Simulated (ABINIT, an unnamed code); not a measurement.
## CsPbBr3 (Pm-3m): changed settings of a GW run in ABINIT

Aim: change inputs of a GW run on CsPbBr3 (Pm-3m) and see what moves.

Program: ABINIT 10.8.3. Level of theory: PBE and many-body steps on it, plane waves. Results are calculated unless marked as measured.

## 1. Starting point

It takes space group Pm-3m (No. 221, cubic). The conventional cell has a = 5.949 Å, b = 5.949 Å, c = 5.949 Å, α = 90.00°, β = 90.00°, γ = 90.00°. Nearest to Cs lie 12 Br at 4.21 Å. Nearest to Pb lie 6 Br at 2.97 Å. Br has 2 Pb at 2.97 Å and 4 Cs at 4.21 Å nearest. Farther neighbours and most contacts between anions are not listed.

The cell and positions are those that the Materials Project relaxed with its own functionals (PBE, PBE+U or r2SCAN), kept fixed. Spin-orbit coupling is left out unless a step names it.

## 2. Screening, 2×2×2 mesh, 240 bands, screening to 141.5 eV

This step: ABINIT 10.8.3; RPA screening on PBE, plane waves, norm-conserving pseudopotentials.

The RPA dielectric matrix is built and inverted for each q.

The input, run.abi:

```
acell 3*1.0 Angstrom
rprim 
  5.948630820000 0.000000000000 0.000000000000
  0.000000000000 5.948630820000 0.000000000000
  0.000000000000 0.000000000000 5.948630820000
ntypat 3
znucl 55 82 35
natom 5
typat 1 2 3 3 3
xred 
  0.000000000000 0.000000000000 0.000000000000
  0.500000000000 0.500000000000 0.500000000000
  0.500000000000 0.500000000000 0.000000000000
  0.500000000000 0.000000000000 0.500000000000
  0.000000000000 0.500000000000 0.500000000000
pp_dirpath "pseudos"
pseudos "Cs.upf, Pb.upf, Br.upf"
ecut 34
ngkpt 2 2 2
nshiftk 1
shiftk 0 0 0
kptopt 1
chksymbreak 0
istwfk *1
occopt 1
irdwfk 1
optdriver 3
nband 240
ecuteps 5.2
inclvkb 2
awtr 1
symchi 1
indata_prefix "in"
outdata_prefix "out"
tmpdata_prefix "tmp"
```

Started as:

```console
OMP_NUM_THREADS=1 mpirun -n 4 abinit run.abi > log
```

The log of the run:

```text
.Version 10.8.3 of ABINIT. v10.8.2 released Aug 2026.

 Symmetries : space group Pm -3 m (#221); Bravais cP (primitive cubic)
[... echo of the input left out ...]
== DATASET  1 ==================================================================
-   mpi_nproc: 4, omp_nthreads: 1 (-1 if OMP is not activated)

--- !DatasetInfo
iteration_state: {dtset: 1, }
dimensions: {natom: 5, nkpt: 4, mband: 240, nsppol: 1, nspinor: 1, nspden: 1, mpw: 13512, }
cutoff_energies: {ecut:  34.0, pawecutdg:  -1.0, }
electrons: {nelect:   8.20000000E+01, charge:   0.00000000E+00, occopt:   1.00000000E+00, tsmear:   1.00000000E-02, }

 SCREENING: Calculation of the susceptibility and dielectric matrices

 Based on a program developped by R.W. Godby, V. Olevano, G. Onida, and L. Reining.
 Incorporated in ABINIT by V. Olevano, G.-M. Rignanese, and M. Torrent.
.Using double precision arithmetic ; gwpc =  8

[... cell and pseudopotentials left out ...]
--------------------------------------------------------------------------------

 ==== K-mesh for the wavefunctions ====
 Number of points in the irreducible wedge :     4
[... list of points left out ...]
 Together with 48 symmetry operations and time-reversal symmetry
 yields     8 points in the full Brillouin Zone.

 ==== Q-mesh for the screening function ====
 Number of points in the irreducible wedge :     4
[... list of points left out ...]
 Together with 48 symmetry operations and time-reversal symmetry
 yields     8 points in the full Brillouin Zone.

 setmesh: FFT mesh size selected  =    45x   45x   45
          total number of points  =        91125

 vcoul_init : cutoff-mode = AUXILIARY_FUNCTION
 q-points for optical limit:   1
     1)      0.000010    0.000020    0.000030

- screening: taking advantage of time-reversal symmetry
- Maximum band index for partially occupied states nbvw = 41
- Remaining bands to be divided among processors   nbcw = 199
- Number of bands treated by each node ~49

 Number of electrons calculated from density =   82.0000; Expected =   82.0000
 average of density, n =  0.057725
 r_s =    1.6051
 omega_plasma =   23.1760 [eV]

 calculating chi0 at frequencies [eV] :
  1    0.000000E+00    0.000000E+00
  2    0.000000E+00    2.317601E+01

--------------------------------------------------------------------------------
  q-point number  1        q = ( 0.000000, 0.000000, 0.000000) [r.l.u.]
--------------------------------------------------------------------------------
[... chi0 elements left out ...]
 For q-point:  0.000010 0.000020 0.000030
  dielectric constant =   9.0801
  dielectric constant without local fields =  10.3048

  Average fulfillment of the sum rule on Im[epsilon] for q-point    1 :     54.87  [%]
[... wings left out ...]
  q-point number  2        q = ( 0.500000, 0.000000, 0.000000) [r.l.u.]
--------------------------------------------------------------------------------
[... chi0 elements left out ...]
  Average fulfillment of the sum rule on Im[epsilon] for q-point    2 :     59.36  [%]

 [... 2 further q-points ...]
```

Run time: 3.7 min. Hardware: 4 MPI ranks of Arm Neoverse V1, shared host; peak memory 3.3 GiB; 15 min of CPU time.

Numbers from this step:

```
ε∞ with local fields, on this mesh, along the program's q direction : 9.080
the same without local fields                                       : 10.30
plasma frequency                                                    : 23.18 eV
plane waves in the screening matrix                                 : 799
```

Local fields lower ε∞ by 12 %. On a Γ-centred mesh this coarse the value itself is usually too large, while a short band sum pulls it down.

## 3. Base

The self-energy is evaluated for the states that the input lists, and the levels follow from it, in one-shot runs by the linearised quasiparticle equation.

This step: G0W0 on PBE, plane waves, norm-conserving pseudopotentials.

Changes to run.abi since step 2:

```diff
@@ -26,8 +26,17 @@
 irdwfk 1
-optdriver 3
+optdriver 4
 nband 240
+gwcalctyp 0
+ecutsigx 34
+symsigma 1
+nkptgw 2
+kptgw 
+  0.5000000000 0.5000000000 0.5000000000
+  0.0000000000 0.0000000000 0.0000000000
+bdgw 
+  38 44
+  39 44
 ecuteps 5.2
-inclvkb 2
-awtr 1
-symchi 1
+irdscr 1
+ppmodel 1
 indata_prefix "in"
```

The log of the run:

```text
.Version 10.8.3 of ABINIT. v10.8.2 released Aug 2026.

 Symmetries : space group Pm -3 m (#221); Bravais cP (primitive cubic)
[... echo of the input left out ...]
== DATASET  1 ==================================================================
-   mpi_nproc: 4, omp_nthreads: 1 (-1 if OMP is not activated)

--- !DatasetInfo
iteration_state: {dtset: 1, }
dimensions: {natom: 5, nkpt: 4, mband: 240, nsppol: 1, nspinor: 1, nspden: 1, mpw: 13512, }
cutoff_energies: {ecut:  34.0, pawecutdg:  -1.0, }
electrons: {nelect:   8.20000000E+01, charge:   0.00000000E+00, occopt:   1.00000000E+00, tsmear:   1.00000000E-02, }

 SIGMA: Calculation of the GW corrections

 Based on a program developped by R.W. Godby, V. Olevano, G. Onida, and L. Reining.
 Incorporated in ABINIT by V. Olevano, G.-M. Rignanese, and M. Torrent.
.Using double precision arithmetic ; gwpc =  8

[... cell and pseudopotentials left out ...]
--------------------------------------------------------------------------------

 ==== K-mesh for the wavefunctions ====
 Number of points in the irreducible wedge :     4
[... list of points left out ...]
 Together with 48 symmetry operations and time-reversal symmetry
 yields     8 points in the full Brillouin Zone.

 ==== Q-mesh for screening function ====
 Number of points in the irreducible wedge :     4
[... list of points left out ...]
 Together with 48 symmetry operations and time-reversal symmetry
 yields     8 points in the full Brillouin Zone.

 vcoul_init : cutoff-mode = AUXILIARY_FUNCTION
 q-points for optical limit:   1
     1)      0.000010    0.000020    0.000030
 setmesh: FFT mesh size selected  =    60x   60x   60
          total number of points  =       216000

 Number of electrons calculated from density =   82.0000; Expected =   82.0000
 average of density, n =  0.057725
 r_s =    1.6051
 omega_plasma =   23.1760 [eV]

 === KS Band Gaps ===
  >>>> For spin  1
   Minimum direct gap =   1.6898 [eV], located at k-point      :   0.5000  0.5000  0.5000
   Fundamental gap    =   1.6898 [eV], Top of valence bands at :   0.5000  0.5000  0.5000
                                       Bottom of conduction at :   0.5000  0.5000  0.5000
 SIGMA fundamental parameters:
 PLASMON POLE MODEL  1
 number of plane-waves for SigmaX                13397
 number of plane-waves for SigmaC and W            799
 number of plane-waves for wavefunctions         13397
 number of bands                                   240
 number of independent spin polarizations            1
 number of spinorial components                      1
 number of k-points in IBZ                           4
 number of q-points in IBZ                           4
 number of symmetry operations                      48
 number of k-points in BZ                            8
 number of q-points in BZ                            8
 number of frequencies for dSigma/dE                 9
 frequency step for dSigma/dE [eV]                0.25
 number of omega for Sigma on real axis              0
 max omega for Sigma on real axis  [eV]           0.00
 zcut for avoiding poles [eV]                     0.10

 EPSILON^-1 parameters (SCR file):
 dimension of the eps^-1 matrix on file            799
 dimension of the eps^-1 matrix used               799
 number of plane-waves for wavefunctions         13397
 number of bands                                   240
 number of q-points in IBZ                           4
 number of frequencies                               2
 number of real frequencies                          1
 number of imag frequencies                          1

 matrix elements of self-energy operator (all in [eV])

 Perturbative Calculation

--- !SelfEnergy_ee
iteration_state: {dtset: 1, }
kpoint     : [   0.500,    0.500,    0.500, ]
spin       : 1
KS_gap     :    1.690
QP_gap     :    3.396
Delta_QP_KS:    1.707
data: !SigmaeeData |
     Band     E0 <VxcDFT>   SigX SigC(E0)      Z dSigC/dE  Sig(E)    E-E0       E
       38   0.404 -14.484 -19.508   2.914   0.786  -0.273 -16.142  -1.658  -1.254
       39   0.404 -14.484 -19.508   2.914   0.786  -0.273 -16.142  -1.658  -1.254
       40   0.404 -14.484 -19.508   2.914   0.786  -0.273 -16.142  -1.658  -1.254
       41   1.844 -15.662 -18.899   1.878   0.799  -0.251 -16.748  -1.086   0.759
       42   3.534 -10.454  -6.594  -3.101   0.818  -0.223  -9.833   0.621   4.155
       43   3.534 -10.454  -6.594  -3.101   0.818  -0.223  -9.833   0.621   4.155
[...]
--- !SelfEnergy_ee
iteration_state: {dtset: 1, }
kpoint     : [   0.000,    0.000,    0.000, ]
spin       : 1
KS_gap     :    4.986
QP_gap     :    6.742
Delta_QP_KS:    1.757
data: !SigmaeeData |
     Band     E0 <VxcDFT>   SigX SigC(E0)      Z dSigC/dE  Sig(E)    E-E0       E
[...]
42   5.036  -6.287  -2.907  -3.210   0.843  -0.187  -6.144   0.143   5.179
       43   6.198  -6.375  -2.776  -3.166   0.842  -0.187  -6.010   0.365   6.563
       44   6.198  -6.375  -2.776  -3.166   0.842  -0.187  -6.010   0.365   6.563

== END DATASET(S) ==============================================================
================================================================================

 -outvars: echo values of variables after computation  --------
           etotal      0.0000000000E+00
            nband         240
             nkpt           4
          spgroup         221
 [... the other variables as echoed above ...]

 Calculation completed.
```

Wall time 1.7 min (4 MPI ranks); peak memory 2.9 GiB; 6.8 min of CPU time.

Numbers from this step:

```
G0W0 gap on the points computed              : 3.396 eV
starting gap on the mesh                     : 1.690 eV
k of the valence top                         : 0.5, 0.5, 0.5
k of the conduction bottom                   : 0.5, 0.5, 0.5
Z at the valence top                         : 0.799
Z at the conduction bottom                   : 0.818
least direct G0W0 gap on the computed points : 3.396 eV
```

The gap on the mesh goes from 1.69 eV to 3.40 eV, a correction of +1.71 eV.

## 4. Broadening of the poles

Changes to run.abi since step 3:

```diff
@@ -41,2 +41,3 @@
 ppmodel 1
+zcut 0.01 eV
 indata_prefix "in"
```

The log of the run:

```text
.Version 10.8.3 of ABINIT. v10.8.2 released Aug 2026.

 Symmetries : space group Pm -3 m (#221); Bravais cP (primitive cubic)
[... echo of the input left out ...]
== DATASET  1 ==================================================================
-   mpi_nproc: 4, omp_nthreads: 1 (-1 if OMP is not activated)

--- !DatasetInfo
iteration_state: {dtset: 1, }
dimensions: {natom: 5, nkpt: 4, mband: 240, nsppol: 1, nspinor: 1, nspden: 1, mpw: 13512, }
cutoff_energies: {ecut:  34.0, pawecutdg:  -1.0, }
electrons: {nelect:   8.20000000E+01, charge:   0.00000000E+00, occopt:   1.00000000E+00, tsmear:   1.00000000E-02, }

 SIGMA: Calculation of the GW corrections

 Based on a program developped by R.W. Godby, V. Olevano, G. Onida, and L. Reining.
 Incorporated in ABINIT by V. Olevano, G.-M. Rignanese, and M. Torrent.
.Using double precision arithmetic ; gwpc =  8

[... cell and pseudopotentials left out ...]
--------------------------------------------------------------------------------

 ==== K-mesh for the wavefunctions ====
 Number of points in the irreducible wedge :     4
[... list of points left out ...]
 Together with 48 symmetry operations and time-reversal symmetry
 yields     8 points in the full Brillouin Zone.

 ==== Q-mesh for screening function ====
 Number of points in the irreducible wedge :     4
[... list of points left out ...]
 Together with 48 symmetry operations and time-reversal symmetry
 yields     8 points in the full Brillouin Zone.

 vcoul_init : cutoff-mode = AUXILIARY_FUNCTION
 q-points for optical limit:   1
     1)      0.000010    0.000020    0.000030
 setmesh: FFT mesh size selected  =    60x   60x   60
          total number of points  =       216000

 Number of electrons calculated from density =   82.0000; Expected =   82.0000
[...]
number of omega for Sigma on real axis              0
 max omega for Sigma on real axis  [eV]           0.00
 zcut for avoiding poles [eV]                     0.01

 EPSILON^-1 parameters (SCR file):
 dimension of the eps^-1 matrix on file            799
 dimension of the eps^-1 matrix used               799
 number of plane-waves for wavefunctions         13397
 number of bands                                   240
 number of q-points in IBZ                           4
 number of frequencies                               2
 number of real frequencies                          1
 number of imag frequencies                          1

 matrix elements of self-energy operator (all in [eV])

 Perturbative Calculation

--- !SelfEnergy_ee
iteration_state: {dtset: 1, }
kpoint     : [   0.500,    0.500,    0.500, ]
spin       : 1
KS_gap     :    1.690
QP_gap     :    3.396
Delta_QP_KS:    1.707
data: !SigmaeeData |
     Band     E0 <VxcDFT>   SigX SigC(E0)      Z dSigC/dE  Sig(E)    E-E0       E
       38   0.404 -14.484 -19.508   2.914   0.786  -0.273 -16.142  -1.658  -1.254
       39   0.404 -14.484 -19.508   2.914   0.786  -0.273 -16.142  -1.658  -1.254
       40   0.404 -14.484 -19.508   2.914   0.786  -0.273 -16.142  -1.658  -1.254
[...]
--- !SelfEnergy_ee
iteration_state: {dtset: 1, }
kpoint     : [   0.000,    0.000,    0.000, ]
spin       : 1
KS_gap     :    4.986
QP_gap     :    6.742
Delta_QP_KS:    1.757
data: !SigmaeeData |
     Band     E0 <VxcDFT>   SigX SigC(E0)      Z dSigC/dE  Sig(E)    E-E0       E
[...]
43   6.198  -6.375  -2.776  -3.166   0.842  -0.187  -6.010   0.365   6.563
       44   6.198  -6.375  -2.776  -3.166   0.842  -0.187  -6.010   0.365   6.563

== END DATASET(S) ==============================================================
================================================================================

 -outvars: echo values of variables after computation  --------
           etotal      0.0000000000E+00
            nband         240
             nkpt           4
          spgroup         221
 [... the other variables as echoed above ...]

 Calculation completed.
```

It took 1.7 min on 4 MPI ranks; peak memory 2.9 GiB; 6.7 min of CPU time.

Numbers from this step:

```
G0W0 gap on the points computed              : 3.396 eV
starting gap on the mesh                     : 1.690 eV
k of the valence top                         : 0.5, 0.5, 0.5
k of the conduction bottom                   : 0.5, 0.5, 0.5
Z at the valence top                         : 0.799
Z at the conduction bottom                   : 0.818
least direct G0W0 gap on the computed points : 3.396 eV
```

Against G0W0 in ABINIT (2×2×2 mesh, 240 bands, screening to 141.5 eV, Godby-Needs plasmon pole), the gap moves by +0.000 eV.

[end of part 1 of 2]

[Paths, hosts, dates, memory and timing lines, banners, echoed tables and standing remarks are left out of the program output.]

[Logs are printed without paths, hosts, clocks, repeated set-up lines and the standing remarks that a program may print on its own settings, such as how far it seeks lower states.]

[Runs of the session that timed out or met a known fault of the program may be left out.]

[Hosts, paths, dates, database ids (printed as entryN), source tags and the programs' standing remarks are cut or masked in the printed files.]

[G0W0 gaps are taken among the corrected bands and points alone; a level outside them can change the order at an edge.]

[Where the unnamed code stands beside ABINIT at settings called matched, ABINIT's density can come from a denser mesh and the files from another edition; pairs whose starting gaps differed by over 0.03 eV were left out, so agreement reads better than it is.]
